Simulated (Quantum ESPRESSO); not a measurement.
# HfN (Fm-3m): converging a phonon run, part 3 of 3

Which settings are enough for the phonons of HfN (Fm-3m)?

Quantum ESPRESSO 7.5; DFT LDA, scalar-relativistic, plane waves, PseudoDojo norm-conserving pseudopotentials.

So far. Step 5 (Linear response at Γ): The acoustic modes at Γ come out as far as 0.9 cm⁻¹ from zero, where they should vanish, a small numerical error. Step 6 (Modes with the sum rule): The rule moves no optical mode by more than 0.1 cm⁻¹. The relaxed cell has a = 4.447 Å (conventional setting).

The database entry behind the starting cell differs from later determinations by our own check (about 0.3 % short), so it need not match the best structure at ambient conditions.

**17. Ground state, k mesh 14×14×14**

File scf.in:

```
 &control
    calculation='scf',
    prefix='x',
    outdir='./tmp',
    pseudo_dir='./pseudo',
    tprnfor=.true.,
    tstress=.true.,
 /
 &system
    ibrav=0,
    nat=2,
    ntyp=2,
    ecutwfc=92.0,
    occupations='smearing',
    smearing='mv',
    degauss=0.02,
 /
 &electrons
    conv_thr=1.0d-12,
    mixing_beta=0.7,
    electron_maxstep=100,
 /
ATOMIC_SPECIES
 Hf    178.4900  Hf.upf
 N      14.0070  N.upf
CELL_PARAMETERS angstrom
    -2.223354942    0.000000000    2.223354942
     0.000000000    2.223354942    2.223354942
    -2.223354942    2.223354942    0.000000000
ATOMIC_POSITIONS crystal
 Hf     0.000000000   0.000000000   0.000000000
 N      0.500000000   0.500000000   0.500000000
K_POINTS automatic
 14 14 14 0 0 0
```

Run with:

```sh
$ OMP_NUM_THREADS=1 mpirun -n 8 pw.x -nk 8 -in scf.in > scf.out
```

What it wrote:

```text
[banners, grids, parts of the stress and lines that vanish by symmetry left out]
[banner, memory and clock lines left out]
Program PWSCF v.7.5

[...]
kinetic-energy cutoff     =      92.0000  Ry
     charge density cutoff     =     368.0000  Ry
     scf convergence threshold =      1.0E-12
[...]
Exchange-correlation= SLA  PW   NOGX NOGC
                           (   1   4   0   0   0   0   0)
[...]
48 Sym. Ops., with inversion, found
[...]
number of k points=   104  Marzari-Vanderbilt smearing, width (Ry)=  0.0200
[...]
End of self-consistent calculation
[...]
the Fermi energy is    19.2777 ev
!    total energy              =    -133.92664577 Ry
[...]
convergence has been achieved in  13 iterations
[...]
atom    1 type  1   force =    -0.00000000   -0.00000000    0.00000000
     atom    2 type  2   force =    -0.00000000   -0.00000000    0.00000000
     Total force =     0.000000     Total SCF correction =     0.000000
[...]
total   stress  (Ry/bohr**3)                   (kbar)     P=        0.01
[...]
XML data file, charge density, pseudopotentials, collected wavefunctions
```

Wall time 8.6 s (8 MPI ranks of Arm Neoverse V2, shared host); 68 s of CPU time.

**18. Zone-centre response, k mesh 14×14×14**

It starts from a fresh copy of the ground state of step 17.

File ph.in:

```
phonons
 &inputph
    prefix='x',
    outdir='./tmp',
    fildyn='s.dyn',
    tr2_ph=1.0d-18,
    alpha_mix(1)=0.4,
    nmix_ph=8,
 /
0.000000000000 0.000000000000 0.000000000000
```

Run with:

```sh
$ OMP_NUM_THREADS=1 mpirun -n 8 ph.x -nk 8 -in ph.in > ph.out
```

What it wrote:

```text
[banners, grids, parts of the stress and lines that vanish by symmetry left out]
[banner, memory and clock lines left out]
Program PHONON v.7.5

[...]
Exchange-correlation= PW
                           (   1   4   0   0   0   0   0)
[...]
kinetic-energy cut-off    =      92.0000  Ry
     charge density cut-off    =     368.0000  Ry
     convergence threshold     =      1.0E-18
[...]
Exchange-correlation= PW
                           (   1   4   0   0   0   0   0)
[...]
q = (   0.0000000   0.0000000   0.0000000 )
     49 Sym.Ops. (with q -> -q+G )
     G cutoff =  329.1042  (  17573 G-vectors)     FFT grid: ( 40, 40, 40)
     number of k points=   104  Marzari-Vanderbilt smearing, width (Ry)=  0.0200
[...]
Mode symmetry, O_h (m-3m)  point group:
[...]
Representation #   1 modes #   1   2   3
[...]
End of self-consistent calculation
     Convergence has been achieved
     Representation #   2 modes #   4   5   6
[...]
End of self-consistent calculation
     Convergence has been achieved
[...]
q = (    0.000000000   0.000000000   0.000000000 )
[...]
freq (    1) =       0.021906 [THz] =       0.730716 [cm-1]
     freq (    2) =       0.021906 [THz] =       0.730716 [cm-1]
     freq (    3) =       0.021906 [THz] =       0.730716 [cm-1]
     freq (    4) =      15.808863 [THz] =     527.326920 [cm-1]
     freq (    5) =      15.808863 [THz] =     527.326920 [cm-1]
     freq (    6) =      15.808863 [THz] =     527.326920 [cm-1]
[...]
Mode symmetry, O_h (m-3m)  point group:
     freq (   1-   3) =          0.7  [cm-1]   --> T_1u G_15  G_4- I
     freq (   4-   6) =        527.3  [cm-1]   --> T_1u G_15  G_4- I
```

Run time: 88 s. Hardware: 8 MPI ranks; 12 min of CPU time.

**19. Zone-centre response, k mesh 16×16×16**

It starts from a fresh copy of the ground state of step 4.

ph.in is that of step 18.

What it wrote:

```text
[banners, grids, parts of the stress and lines that vanish by symmetry left out]
[banner, memory and clock lines left out]
Program PHONON v.7.5

[...]
Exchange-correlation= PW
                           (   1   4   0   0   0   0   0)
[...]
kinetic-energy cut-off    =      92.0000  Ry
     charge density cut-off    =     368.0000  Ry
     convergence threshold     =      1.0E-18
[...]
Exchange-correlation= PW
                           (   1   4   0   0   0   0   0)
[...]
q = (   0.0000000   0.0000000   0.0000000 )
     49 Sym.Ops. (with q -> -q+G )
     G cutoff =  329.1042  (  17573 G-vectors)     FFT grid: ( 40, 40, 40)
     number of k points=   145  Marzari-Vanderbilt smearing, width (Ry)=  0.0200
[...]
Mode symmetry, O_h (m-3m)  point group:
[...]
Representation #   1 modes #   1   2   3
[...]
End of self-consistent calculation
     Convergence has been achieved
     Representation #   2 modes #   4   5   6
[...]
End of self-consistent calculation
     Convergence has been achieved
[...]
q = (    0.000000000   0.000000000   0.000000000 )
[...]
freq (    1) =       0.028046 [THz] =       0.935506 [cm-1]
     freq (    2) =       0.028046 [THz] =       0.935506 [cm-1]
     freq (    3) =       0.028046 [THz] =       0.935506 [cm-1]
     freq (    4) =      15.789575 [THz] =     526.683521 [cm-1]
     freq (    5) =      15.789575 [THz] =     526.683521 [cm-1]
     freq (    6) =      15.789575 [THz] =     526.683521 [cm-1]
[...]
Mode symmetry, O_h (m-3m)  point group:
     freq (   1-   3) =          0.9  [cm-1]   --> T_1u G_15  G_4- I
     freq (   4-   6) =        526.7  [cm-1]   --> T_1u G_15  G_4- I
```

Run time: 2 min. Hardware: 8 MPI ranks.

The highest optical mode lies at 526.7 cm⁻¹, -0.7 from the run before.

**20. The series together: k divisions**

No sum rule. Series, by row:

| k divisions (longest) | mode 1 (cm⁻¹) | mode 2 (cm⁻¹) | mode 3 (cm⁻¹) | mode 4 (cm⁻¹) | mode 5 (cm⁻¹) | mode 6 (cm⁻¹) | pressure (GPa) | CPU time (s) |
| --- | --- | --- | --- | --- | --- | --- | --- | --- |
| 4 | 0.27 | 0.27 | 0.27 | 522.1 | 522.1 | 522.1 | 0.31 | 93.6 |
| 6 | -0.34 | -0.34 | -0.34 | 531.5 | 531.5 | 531.5 | -0.21 | 161.5 |
| 8 | 0.86 | 0.86 | 0.86 | 525.5 | 525.5 | 525.5 | 0.27 | 256.8 |
| 10 | 0.72 | 0.72 | 0.72 | 518.4 | 518.4 | 518.4 | 0.01 | 360.9 |
| 12 | 0.93 | 0.93 | 0.93 | 526.2 | 526.2 | 526.2 | -0.13 | 525.2 |
| 14 | 0.73 | 0.73 | 0.73 | 527.3 | 527.3 | 527.3 | 0 | 769.1 |
| 16 | 0.94 | 0.94 | 0.94 | 526.7 | 526.7 | 526.7 | -0.04 | 1061 |

Shifts of the modes along the series. The frequency less that of the tightest run, optical mode 1 by k divisions:

| k divisions | frequency less that of the tightest run, optical mode 1 (cm⁻¹) |
| --- | --- |
| 4.00 | -4.53 |
| 6.00 | 4.79 |
| 8.00 | -1.15 |
| 10.00 | -8.29 |
| 12.00 | -0.49 |
| 14.00 | 0.65 |
| 16.00 | 0 |

The optical modes lie up to 8.3 cm⁻¹ from the reference run of the series, and 0.65 cm⁻¹ in the run next to it. These are the frequencies of ph.x before the sum rule.

**21. Results**

| Property | Result |
| --- | --- |
| space group after relaxation | Fm-3m |
| volume per atom | 11.0 Å³ |
| highest optical zone-centre mode (no LO-TO term) | 526.7 cm⁻¹ |
| imaginary optical modes at the zone centre (no q mesh in this session) | none |
| shift between the two tightest values of k divisions | 0.65 cm⁻¹ |

**Reading.** The step to the tightest k divisions moves no mode (acoustic ones at Γ apart) by more than 0.65 cm⁻¹, and from k divisions 12 on these modes hold within 1 cm⁻¹ of the tightest run. Over the series in k divisions the highest listed mode runs from 518.4 to 531.5 cm⁻¹ and the CPU time spans a factor of 11. At the LDA level the optical modes of HfN (Fm-3m) at the zone centre lie at 527 cm⁻¹. These are harmonic frequencies at zero temperature: anharmonic shifts and linewidths and thermal expansion are left out. Spin-orbit coupling is left out, which can matter for the heavy elements here. In a metal the frequencies hang on the k mesh and the smearing, most of all near Kohn anomalies. The runs are without spin polarisation, although the cell has an odd electron count or an open d or f shell, so a magnetic state was not tested.

[Host names and launcher messages were left out of these logs when they were recorded.]

[Logs are printed without paths, hosts, clocks, repeated set-up lines and the standing remarks that a program may print on its own settings, such as how far it seeks lower states.]

[Hosts, paths, dates, database ids (printed as entryN), source tags and the programs' standing remarks are cut or masked in the printed files.]
